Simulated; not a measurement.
# Calculated records

Ac (Fm-3m): Migdal–Eliashberg transition temperature. The structure is cubic, space group Fm-3m (No. 225). The conventional cell has a = 5.311 Å, b = 5.311 Å, c = 5.311 Å, α = 90.00°, β = 90.00°, γ = 90.00°. Ac has 12 Ac at 3.76 Å nearest. The calculation used DFT PBEsol, scalar-relativistic, plane waves, PAW, with cutoff 590 eV, 12×12×12 k-mesh, Methfessel-Paxton occupations, smearing width 0.2 eV, 16×16×16 scattering mesh, masses initial Ac: 227.028 amu, 4×4×4 q-mesh in one of its runs. The meshes are q 4×4×4, k 12×12×12, scattering 16×16×16, the coupling constant λ is 1.70 and the log mean phonon energy ħω_log is 6.21 meV. The Allen–Dynes Tc at μ* = 0.1 is 10.3 K and the Allen–Dynes Tc at μ* = 0.13 is 9.38 K. The anisotropic Eliashberg Tc at μ* = 0.1 is 10.2 K and the anisotropic Eliashberg Tc at μ* = 0.13 is 9.21 K. It took 9 runs, 8.5 min in all on 4 threads of Arm Neoverse V1, shared host (the runs of this entry). In the last run (PBEsol, q 4×4×4, k 12×12×12, scattering 16×16×16), with λ = 1.7 and ħω_log = 6.21 meV, Tc at μ* = 0.13 is 8.4 K by McMillan's formula, 9.4 K by Allen and Dynes's and 9.2 K by the anisotropic Eliashberg equations. Raising μ* from 0.10 to 0.16 lowers the Allen–Dynes value from 10 to 8.5 K. No spin–orbit coupling, which matters for Ac. The cell is held at the measured volume. By the run's own test λ is not converged in the fine mesh: it moves by 10 % between the two finest, and by up to 23 % in the other runs. The run's transport test calls it not converged in the mesh; ρ(300 K) moves by 5 % in the component that moves most. μ* is a typed number, phonons are harmonic, and spin fluctuations are left out; at μ* = 0.13 McMillan's formula turns 1 % in λ into about 0.91 % in Tc.

```xyz
1
Lattice="0.0000 2.6555 2.6555 2.6555 0.0000 2.6555 2.6555 2.6555 0.0000" Properties=species:S:1:pos:R:3 pbc="T T T"
Ac    0.0000    0.0000    0.0000
```

[Logs are printed without paths, hosts, clocks, repeated set-up lines and the standing remarks that a program may print on its own settings, such as how far it seeks lower states.]

[Hosts, paths, dates, database ids (printed as entryN), source tags and the programs' standing remarks are cut or masked in the printed files.]
